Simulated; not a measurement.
## Bands by layer and vacuum level of trilayer T-SnSe2

Wanted: the bands by layer, the work function or ionisation potential, and valence spectra of trilayer T-SnSe2. Spin–orbit coupling is left out of the bands unless a step names it.

Program: an electronic-structure code. Level of theory: DFT, PBEsol, plane-wave PAW, default files, scalar-relativistic. Results are calculated unless marked as measured.

### 1. Starting point

The cell holds 9 atoms: 6 Se and 3 Sn. Its edges and angles: a = 3.811 Å, b = 3.811 Å, c = 30.328 Å, α = 90.0°, β = 90.0°, γ = 120.0°. It derives from SnSe2. How the cell was made: sheets cut from a layered crystal; 3 sheets; fields of 0 to 0.4 V/Å follow. Regions: L1, 1 atom (1 Se); L2, 1 atom (1 Sn); L3, 1 atom (1 Se); mid, 1 atom (1 Sn); rest, 5 atoms (4 Se and 1 Sn). Vacuum lies along c.

Coordinates:

```cif
data_structure
_symmetry_space_group_name_H-M 'P 1'
_symmetry_Int_Tables_number 1
_cell_length_a 3.8110
_cell_length_b 3.8110
_cell_length_c 30.3277
_cell_angle_alpha 90.000
_cell_angle_beta 90.000
_cell_angle_gamma 120.000
_cell_volume 381.46
loop_
_atom_site_label
_atom_site_type_symbol
_atom_site_fract_x
_atom_site_fract_y
_atom_site_fract_z
_atom_site_occupancy
Se1 Se 0.33333 0.66667 0.75270 1
Sn2 Sn 0.00000 0.00000 0.70232 1
Se3 Se 0.66667 0.33333 0.65194 1
Se4 Se 0.33333 0.66667 0.55038 1
Sn5 Sn 0.00000 0.00000 0.50000 1
Se6 Se 0.66667 0.33333 0.44962 1
Se7 Se 0.33333 0.66667 0.34806 1
Sn8 Sn 0.00000 0.00000 0.29768 1
Se9 Se 0.66667 0.33333 0.24730 1
```

### 2. Relaxation

Levels and vacuum steps follow bond lengths, so the atoms are relaxed first. A dispersion term is on, which sets the spacing of the sheets.

Input file input.yaml:

```yaml
crystal:
  lattice:
    - [3.811, 0.0, 0.0]
    - [-1.9055, 3.300422814, 0.0]
    - [0.0, 0.0, 30.327728]
  atoms:
    - { symbol: Se, position: [0.333333333, 0.666666667, 0.752701554] }
    - { symbol: Sn, position: [0.0, 0.0, 0.702323102] }
    - { symbol: Se, position: [0.666666667, 0.333333333, 0.651944649] }
    - { symbol: Se, position: [0.333333333, 0.666666667, 0.550378452] }
    - { symbol: Sn, position: [0.0, 0.0, 0.5] }
    - { symbol: Se, position: [0.666666667, 0.333333333, 0.449621548] }
    - { symbol: Se, position: [0.333333333, 0.666666667, 0.348055351] }
    - { symbol: Sn, position: [0.0, 0.0, 0.297676898] }
    - { symbol: Se, position: [0.666666667, 0.333333333, 0.247298446] }
kpoints:
  mp_grid: { grid: [6, 6, 1] }
scf:
  occupations: { method: fermi_dirac, width: 0.02 }
  n_extra_bands: 9
hamiltonian:
  xc: pbesol
  pseudopotentials: { kind: paw }
  dispersion: d3bj
output:
  forces: true
  write_potential: true
  volumetric_format: []
relax:
  f_tol: 0.03
  max_steps: 45
```

On the command line:

```
$ dft run input.yaml --threads 4 --pin off --max-ram 11264MiB --backend cpu --events-out ev --progress --plain --runs-dir out
```

Numbers of over 12 decimals in the logs are rounded to 6 here.

What it wrote:

```text
scf.n_extra_bands = 9 over 69 filled bands (N_el = 138.0): the run solves 78 bands
Engine: dft, x86_64-unknown-linux-gnu
Pseudopotentials: kind: paw
Pseudopotential: Se, paw, valence charge 16, recommended cutoff 420 eV (normal), Se.paw
Pseudopotential: Sn, paw, valence charge 14, recommended cutoff 420 eV (normal), Sn.paw
Functional definition: PBEsol
  exchange = pbesol_x
  correlation = pbesol_c
Crystal: 9 atoms, lattice volume = 381.459 Å³
Basis set: ecut = 420 eV, 7481 PW (Γ), exchange–correlation on 54×54×432 points (8 copies of the dense FFT grid, shifted against one another)
Bands: 78, of which v1, the nominal top of the filled ones, is band 69 counted from 1 (68 counted from 0)
Symmetry: 12 space group operations
Space group: P-3m1 (ITA 164), of the structure as read, at distance tolerance 7.3e-5 Å
k-points: 7 of 36
Non-local potential: Se, projectors of the file, l = 0: 2, l = 1: 2, l = 2: 3, l = 3: 1
Non-local potential: Sn, projectors of the file, l = 0: 2, l = 1: 2, l = 2: 2, l = 3: 2
PAW form: soft (Blöchl's): semilocal exchange-correlation on the pseudo side does not see the compensation charge
PAW frozen core: Se, regenerated for the run's functional, and the local potential with it (the file was generated under x = pbe(κ = 0.804, μ = 0.219515), c = pbe(β = 0.066725))
PAW frozen core: Sn, regenerated for the run's functional, and the local potential with it (the file was generated under x = pbe(κ = 0.804, μ = 0.219515), c = pbe(β = 0.066725))
PAW one-centre angular grid: Se, 590 points (default); XC on 64 Gauss nodes
PAW one-centre angular grid: Sn, 590 points (default); XC on 64 Gauss nodes
Initial density: superposition of atomic densities (neutral atoms: chi_scale 0, normalization atom), corrected by the library's trained network
Initial wavefunctions: pseudopotential atomic-orbital guess
Functional: x = pbesol(κ = 0.804, μ = 0.123457), c = pbesol(β = 0.046)
SCF iter   1: F=—  HF=-50400.053751 eV  |F-HF|=—  |Δ(HF+E_count)|=         —  Δρ=1.85e-3  dr2=1.88e-2  ethr=1.77e-3  ⟨swp⟩=8.0  Hψ=2152  notcnv=0
preconditioner: auto → Resta (q_TF=auto, 2.303 Å⁻¹)  ε∞=2.2  [insulator: Δε(μ)=0.822 eV  Ē_g=15.135 eV  σ=0.020 eV  W_gap=1.00  n_scr=100 (ndim 8)  ℏωp=16.8 eV  f_vac=0.411  D(μ)=0.00/eV (n_scr^D=0)  ε∞_Penn≈2.2  vacuum switching on, ρ_ref=1.7e-2 e/Å³]
SCF iter   2: F=—  HF=-50400.044414 eV  |F-HF|=—  |Δ(HF+E_count)|=   9.34e-3  Δρ=9.73e-4  dr2=1.59e-2  ethr=1.36e-5  ⟨swp⟩=3.7  Hψ=1429  notcnv=0  defer=22
SCF iter   3: F=—  HF=-50400.044227 eV  |F-HF|=—  |Δ(HF+E_count)|=   1.88e-4  Δρ=6.78e-4  dr2=1.33e-2  ethr=1.16e-5  ⟨swp⟩=2.3  Hψ=645  notcnv=0  defer=22
SCF iter   4: F=—  HF=-50400.043197 eV  |F-HF|=—  |Δ(HF+E_count)|=   1.03e-3  Δρ=2.37e-4  dr2=1.27e-4  ethr=9.62e-6  ⟨swp⟩=2.0  Hψ=640  notcnv=0  defer=22
SCF iter   5: F=—  HF=-50400.043301 eV  |F-HF|=—  |Δ(HF+E_count)|=   1.03e-4  Δρ=9.04e-5  dr2=2.15e-5  ethr=9.24e-8  ⟨swp⟩=2.0  Hψ=955  notcnv=0  defer=22
SCF iter   6: F=-50400.043320 eV  HF=-50400.043319 eV  |F-HF|=9.33e-7  |Δ(HF+E_count)|=   1.84e-5  Δρ=1.60e-5  dr2=1.01e-6  ethr=1.56e-8  ⟨swp⟩=11.9  Hψ=4917  notcnv=0
SCF 1 converged in 6 iterations: F = -50400.043320 eV  dr2 = 1.01e-6
  greatest PAW one-centre occupation: 1.000 electrons in one spin orbital (limit 2), on the Se atom at site 5 (counted from 0), in its partial waves of l = 2
relax step   1: F+E_penalty+E_count = -50400.04332000 eV  Δ(F+E_penalty+E_count) = +0.000e0 eV  max|allowed force component| = 6.298e-1 eV/Å  Δτ_max = 0.0000 Å  (6 SCF iters, dr2 threshold 2.25e-5 eV, accepted)
Initial density: handed on by an earlier stage of this run
Initial wavefunctions: those handed on with the density
iter 1 solved again at ethr=7.76e-5 eV; its pass at ethr=3.10e-3 eV (dr2=1.07e-1 eV) is discarded
SCF iter   1: F=—  HF=-50399.982466 eV  |F-HF|=—  |Δ(HF+E_count)|=         —  Δρ=5.45e-3  dr2=1.06e-1  ethr=7.76e-5  ⟨swp⟩=2.0  Hψ=1929  notcnv=0  defer=21
preconditioner: auto → Resta (q_TF=auto, 2.303 Å⁻¹)  ε∞=2.3  [insulator: Δε(μ)=0.286 eV  Ē_g=14.755 eV  σ=0.020 eV  W_gap=1.00  n_scr=100 (ndim 8)  ℏωp=16.8 eV  f_vac=0.400  D(μ)=0.02/eV (n_scr^D=0)  ε∞_Penn≈2.3  vacuum switching on, ρ_ref=1.6e-2 e/Å³]
SCF iter   2: F=—  HF=-50399.955230 eV  |F-HF|=—  |Δ(HF+E_count)|=   2.72e-2  Δρ=2.63e-3  dr2=2.89e-2  ethr=7.65e-5  ⟨swp⟩=2.0  Hψ=664  notcnv=0  defer=21
SCF iter   3: F=—  HF=-50399.961160 eV  |F-HF|=—  |Δ(HF+E_count)|=   5.93e-3  Δρ=1.68e-3  dr2=1.59e-1  ethr=2.09e-5  ⟨swp⟩=3.0  Hψ=759  notcnv=0  defer=21  recentre
SCF iter   4: F=—  HF=-50399.948483 eV  |F-HF|=—  |Δ(HF+E_count)|=   1.27e-2  Δρ=3.97e-4  dr2=1.21e-3  ethr=2.09e-5  ⟨swp⟩=2.9  Hψ=664  notcnv=0  defer=21
SCF iter   5: F=—  HF=-50399.948618 eV  |F-HF|=—  |Δ(HF+E_count)|=   1.35e-4  Δρ=1.66e-4  dr2=8.43e-5  ethr=8.76e-7  ⟨swp⟩=1.7  Hψ=668  notcnv=0  defer=21
SCF iter   6: F=-50399.948619 eV  HF=-50399.948634 eV  |F-HF|=1.49e-5  |Δ(HF+E_count)|=   1.56e-5  Δρ=2.78e-5  dr2=1.79e-5  ethr=1.80e-8  ⟨swp⟩=12.9  Hψ=5605  notcnv=0
SCF 2 converged in 6 iterations: F = -50399.948619 eV  dr2 = 1.79e-5
  greatest PAW one-centre occupation: 1.000 electrons in one spin orbital (limit 2), on the Se atom at site 6 (counted from 0), in its partial waves of l = 2
relax step   2: F+E_penalty+E_count = -50399.94861871 eV  Δ(F+E_penalty+E_count) = +9.470e-2 eV  max|allowed force component| = 8.233e-1 eV/Å  Δτ_max = 0.1945 Å  (6 SCF iters, dr2 threshold 2.48e-5 eV, rejected (line search))
SCF iter   1: F=—  HF=-50400.166074 eV  |F-HF|=—  |Δ(HF+E_count)|=         —  Δρ=3.12e-3  dr2=3.67e-2  ethr=2.60e-4  ⟨swp⟩=5.0  Hψ=1246  notcnv=0  defer=22
preconditioner: auto → Resta (q_TF=auto, 2.303 Å⁻¹)  ε∞=2.2  [insulator: Δε(μ)=0.624 eV  Ē_g=15.019 eV  σ=0.020 eV  W_gap=1.00  n_scr=100 (ndim 8)  ℏωp=16.8 eV  f_vac=0.406  D(μ)=0.00/eV (n_scr^D=0)  ε∞_Penn≈2.2  vacuum switching on, ρ_ref=1.6e-2 e/Å³]
SCF iter   2: F=—  HF=-50400.155945 eV  |F-HF|=—  |Δ(HF+E_count)|=   1.01e-2  Δρ=1.50e-3  dr2=8.38e-3  ethr=2.66e-5  ⟨swp⟩=2.1  Hψ=791  notcnv=0  defer=22
SCF iter   3: F=—  HF=-50400.154081 eV  |F-HF|=—  |Δ(HF+E_count)|=   1.86e-3  Δρ=3.28e-4  dr2=3.84e-3  ethr=6.07e-6  ⟨swp⟩=2.0  Hψ=733  notcnv=0  defer=22
SCF iter   4: F=—  HF=-50400.153810 eV  |F-HF|=—  |Δ(HF+E_count)|=   2.71e-4  Δρ=2.18e-4  dr2=1.37e-3  ethr=2.79e-6  ⟨swp⟩=2.0  Hψ=635  notcnv=0  defer=22
SCF iter   5: F=—  HF=-50400.153706 eV  |F-HF|=—  |Δ(HF+E_count)|=   1.04e-4  Δρ=9.43e-5  dr2=8.62e-5  ethr=9.92e-7  ⟨swp⟩=2.0  Hψ=582  notcnv=0  defer=22
SCF iter   6: F=—  HF=-50400.153803 eV  |F-HF|=—  |Δ(HF+E_count)|=   9.67e-5  Δρ=2.75e-5  dr2=5.28e-6  ethr=6.24e-8  ⟨swp⟩=2.0  Hψ=665  notcnv=0  defer=22
SCF iter   7: F=—  HF=-50400.153804 eV  |F-HF|=—  |Δ(HF+E_count)|=   8.46e-7  Δρ=6.10e-6  dr2=1.76e-7  ethr=3.83e-9  ⟨swp⟩=2.0  Hψ=669  notcnv=0  defer=22
SCF iter   8: F=-50400.153804 eV  HF=-50400.153804 eV  |F-HF|=4.41e-8  |Δ(HF+E_count)|=   1.66e-7  Δρ=1.80e-6  dr2=5.82e-8  ethr=7.25e-11  ⟨swp⟩=9.9  Hψ=3672  notcnv=0
SCF 3 converged in 8 iterations: F = -50400.153804 eV  dr2 = 5.82e-8
relax step   3: F+E_penalty+E_count = -50400.15380401 eV  Δ(F+E_penalty+E_count) = -1.105e-1 eV  max|allowed force component| = 6.624e-2 eV/Å  Δτ_max = 0.0936 Å  (8 SCF iters, accepted)
[...]
relax step   4: F+E_penalty+E_count = -50400.18213940 eV  Δ(F+E_penalty+E_count) = -2.834e-2 eV  max|allowed force component| = 4.773e-2 eV/Å  Δτ_max = 0.0974 Å  (7 SCF iters, accepted)
[...]
relax step   5: F+E_penalty+E_count = -50400.21383743 eV  Δ(F+E_penalty+E_count) = -3.170e-2 eV  max|allowed force component| = 3.497e-2 eV/Å  Δτ_max = 0.1461 Å  (8 SCF iters, accepted)
[...]
relax step   6: F+E_penalty+E_count = -50400.22601382 eV  Δ(F+E_penalty+E_count) = -1.218e-2 eV  max|allowed force component| = 2.371e-2 eV/Å  Δτ_max = 0.1950 Å  (8 SCF iters, accepted)
SCF iter   1: F=—  HF=-50400.228260 eV  |F-HF|=—  |Δ(HF+E_count)|=         —  Δρ=1.64e-3  dr2=5.95e-3  ethr=4.25e-5  ⟨swp⟩=5.9  Hψ=1296  notcnv=0  defer=24
preconditioner: auto → Resta (q_TF=auto, 2.303 Å⁻¹)  ε∞=2.2  [insulator: Δε(μ)=0.600 eV  Ē_g=15.056 eV  σ=0.020 eV  W_gap=1.00  n_scr=100 (ndim 8)  ℏωp=16.8 eV  f_vac=0.429  D(μ)=0.00/eV (n_scr^D=0)  ε∞_Penn≈2.2  vacuum switching on, ρ_ref=1.6e-2 e/Å³]
SCF iter   2: F=—  HF=-50400.227430 eV  |F-HF|=—  |Δ(HF+E_count)|=   8.30e-4  Δρ=7.96e-4  dr2=3.68e-3  ethr=4.31e-6  ⟨swp⟩=1.4  Hψ=653  notcnv=0  defer=24
SCF iter   3: F=—  HF=-50400.227833 eV  |F-HF|=—  |Δ(HF+E_count)|=   4.03e-4  Δρ=6.19e-4  dr2=1.03e-2  ethr=2.66e-6  ⟨swp⟩=2.6  Hψ=649  notcnv=0  defer=24  recentre
SCF iter   4: F=—  HF=-50400.226960 eV  |F-HF|=—  |Δ(HF+E_count)|=   8.73e-4  Δρ=1.46e-4  dr2=7.03e-5  ethr=2.66e-6  ⟨swp⟩=2.3  Hψ=637  notcnv=0  defer=24
SCF iter   5: F=—  HF=-50400.227063 eV  |F-HF|=—  |Δ(HF+E_count)|=   1.04e-4  Δρ=4.26e-5  dr2=3.54e-6  ethr=5.10e-8  ⟨swp⟩=2.4  Hψ=701  notcnv=0  defer=24
SCF iter   6: F=—  HF=-50400.227064 eV  |F-HF|=—  |Δ(HF+E_count)|=   6.70e-7  Δρ=1.20e-5  dr2=4.60e-7  ethr=2.56e-9  ⟨swp⟩=2.0  Hψ=786  notcnv=0  defer=24
SCF iter   7: F=-50400.227064 eV  HF=-50400.227064 eV  |F-HF|=5.49e-9  |Δ(HF+E_count)|=   1.36e-7  Δρ=2.44e-6  dr2=3.68e-8  ethr=7.25e-11  ⟨swp⟩=10.1  Hψ=4537  notcnv=0
SCF 7 converged in 7 iterations: F = -50400.227064 eV  dr2 = 3.68e-8
relax step   7: F+E_penalty+E_count = -50400.22706406 eV  Δ(F+E_penalty+E_count) = -1.050e-3 eV  max|allowed force component| = 2.438e-3 eV/Å  Δτ_max = 0.0390 Å  (7 SCF iters, accepted)
NSCF: frozen V_eff on 7 k-points
the band table was solved once a step of the walk had ended and its energy, with any forces and stress, was formed, with the checks that follow a solve (2505 applications of the Hamiltonian). They found nothing against the state; the energy, forces and stress were not computed again (output.eigenvalues in the input reference)
WARN: The output density's exchange-correlation potential varies sharply where the density is thin. Do not read a vacuum level from v_tot or v_xc, or from such a field of the output density. On a cell that repeats whose density bears no net charge and no dipole along the vacuum's axis use v_es (v_loc + v_h of the components); under efield.dipole_correction with no amplitude use v_es + v_field, which holds any externa [...]
SCF converged after 7 iterations
Free energy (F): -50400.227064 eV
Harris-Foulkes:  -50400.227064 eV  (|F-HF|=5.49e-9)
Internal energy: -50400.227064 eV  (E = F + TS)
E sigma→0 (E₀):  -50400.227064 eV
Entropy (-TS):   -0.000000 eV (-0.000 meV/atom)
Fermi energy:    2.982738 eV
--- Per-component energies (eV) ---
  E_band       = -3344.656881
  E_kinetic    = 1277.443285
  E_local      = -154252.317212  (includes V_loc(G=0)·N_el)
  E_nonlocal   = -3643.294041
  E_hartree    = 76964.534588
  E_xc         = -1755.198320
  E_vxc        = -877.134700  (∫ρ·V_xc dr)
  E_paw        = -23415.847218  (= ΣΔE_a)
  E_vpaw       = 221.598873  (= ΣTr[D̂ρ^β])
  E_aug_tail   = -0.003697  (compensation charges beyond the density's cutoff)
  E_ewald      = 54420.275833
  E_disp       = -2.725505  (pairwise vdW)
  E_core_change = 6.905222  (= ΣΔE_core)
  E_smearing   = -0.000000  (= −TS)
  E_closure    = 0.000000  (closes the sum)
  Σ components = -50400.227064   (vs F -50400.227064, Δ=0.00e0)
--- Forces (eV/Å), atoms counted from 1 ---
  atom   1  Se    -0.00000000     0.00000000    -0.00109374
  atom   2  Sn     0.00000000     0.00000000    -0.00134118
  atom   3  Se    -0.00000000    -0.00000000     0.00243800
  atom   4  Se    -0.00000000     0.00000000    -0.00231504
  atom   5  Sn     0.00000000     0.00000000     0.00000000
  atom   6  Se     0.00000000     0.00000000     0.00231504
  atom   7  Se    -0.00000000     0.00000000    -0.00243800
  atom   8  Sn     0.00000000     0.00000000     0.00134118
  atom   9  Se    -0.00000000    -0.00000000     0.00109374
  max |Σ_I F_I| component: 2.72e-17 eV/Å
--- Band table (eV; the first three rows and the last of 7) ---
  k-point 0: bands = [... 65 lower, 2.3379, 2.3379, 2.4309, 2.4309, 3.6829, 4.3980, 5.0220, 5.4355, ... 5 higher]
  k-point 1: bands = [... 65 lower, 2.1280, 2.4011, 2.5732, 2.6793, 4.3491, 4.7019, 5.0046, 6.1696, ... 5 higher]
  k-point 2: bands = [... 65 lower, 1.8172, 2.1822, 2.1915, 2.4512, 3.4299, 3.8964, 4.1639, 6.4445, ... 5 higher]
  k-point 6: bands = [... 65 lower, 1.5587, 1.5587, 2.2801, 2.2801, 3.4963, 4.2265, 4.9522, 7.1273, ... 5 higher]
--- Relaxed structure (7 steps of the walk, 6 accepted, 0 SCFs on fresh bases) ---
  F+E_penalty+E_count = -50400.22706406 eV   max|allowed force component| = 2.438e-3 eV/Å
  atoms:
    - { symbol: Se, position: [0.333333, 0.666667, 0.740054] }
    - { symbol: Sn, position: [0, 0, 0.688090] }
    - { symbol: Se, position: [0.666667, 0.333333, 0.635965] }
    - { symbol: Se, position: [0.333333, 0.666667, 0.551991] }
    - { symbol: Sn, position: [0, 0, 0.500000] }
    - { symbol: Se, position: [0.666667, 0.333333, 0.448009] }
    - { symbol: Se, position: [0.333333, 0.666667, 0.364035] }
    - { symbol: Sn, position: [0, 0, 0.311910] }
    - { symbol: Se, position: [0.666667, 0.333333, 0.259946] }
```

It took 51 s on 4 threads of Intel Xeon at 2.50GHz (Skylake/Cascade Lake), shared host; peak memory 1 GiB.

Step by step:

```
step  energy less that of the first step (eV)  largest force component (eV/Å)
   1                                   0.0000                          0.6298
   2                                   0.0947                          0.8233
   3                                  -0.1105                          0.0662
   4                                  -0.1388                          0.0477
   5                                  -0.1705                          0.0350
   6                                  -0.1827                          0.0237
   7                                  -0.1837                          0.0024
```

Relaxation step 2 was tried and not accepted.

The run keeps the 12 symmetry operations that it works with, so distortions that break them were not tested.

The atoms that moved most (Å):

```
atom     dx     dy      dz  length
 Se3  0.000  0.000  -0.485   0.485
 Se7  0.000  0.000   0.485   0.485
 Sn2  0.000  0.000  -0.432   0.432
 Sn8  0.000  0.000   0.432   0.432
 Se1  0.000  0.000  -0.384   0.384
 Se9  0.000  0.000   0.384   0.384
 Se6  0.000  0.000  -0.049   0.049
 Se4  0.000  0.000   0.049   0.049
```

Numbers from this step:

| Property | Result |
| --- | --- |
| free energy | -50400.2271 eV |
| Fermi energy | 2.983 eV |
| symmetry operations | 12 |
| gap on the k-mesh | 0.5963 eV |
| ionisation potential, upper face | 5.790 eV |
| upper vacuum level less the lowest empty level (Kohn–Sham affinity) | 5.194 eV |
| ionisation potential, lower face | 5.790 eV |

The relaxation ends 20 meV an atom lower, with a largest force component of 0.0024 eV/Å.

(Continued in part 2 of 4.)

[Logs are printed without paths, hosts, clocks, repeated set-up lines and the standing remarks that a program may print on its own settings, such as how far it seeks lower states.]

[Hosts, paths, dates, database ids (printed as entryN), source tags and the programs' standing remarks are cut or masked in the printed files.]

[Maps of the electrostatic potential energy from the program leave out the sawtooth potential of an applied field or a dipole correction, so their vacuum need not be flat; work functions include it.]
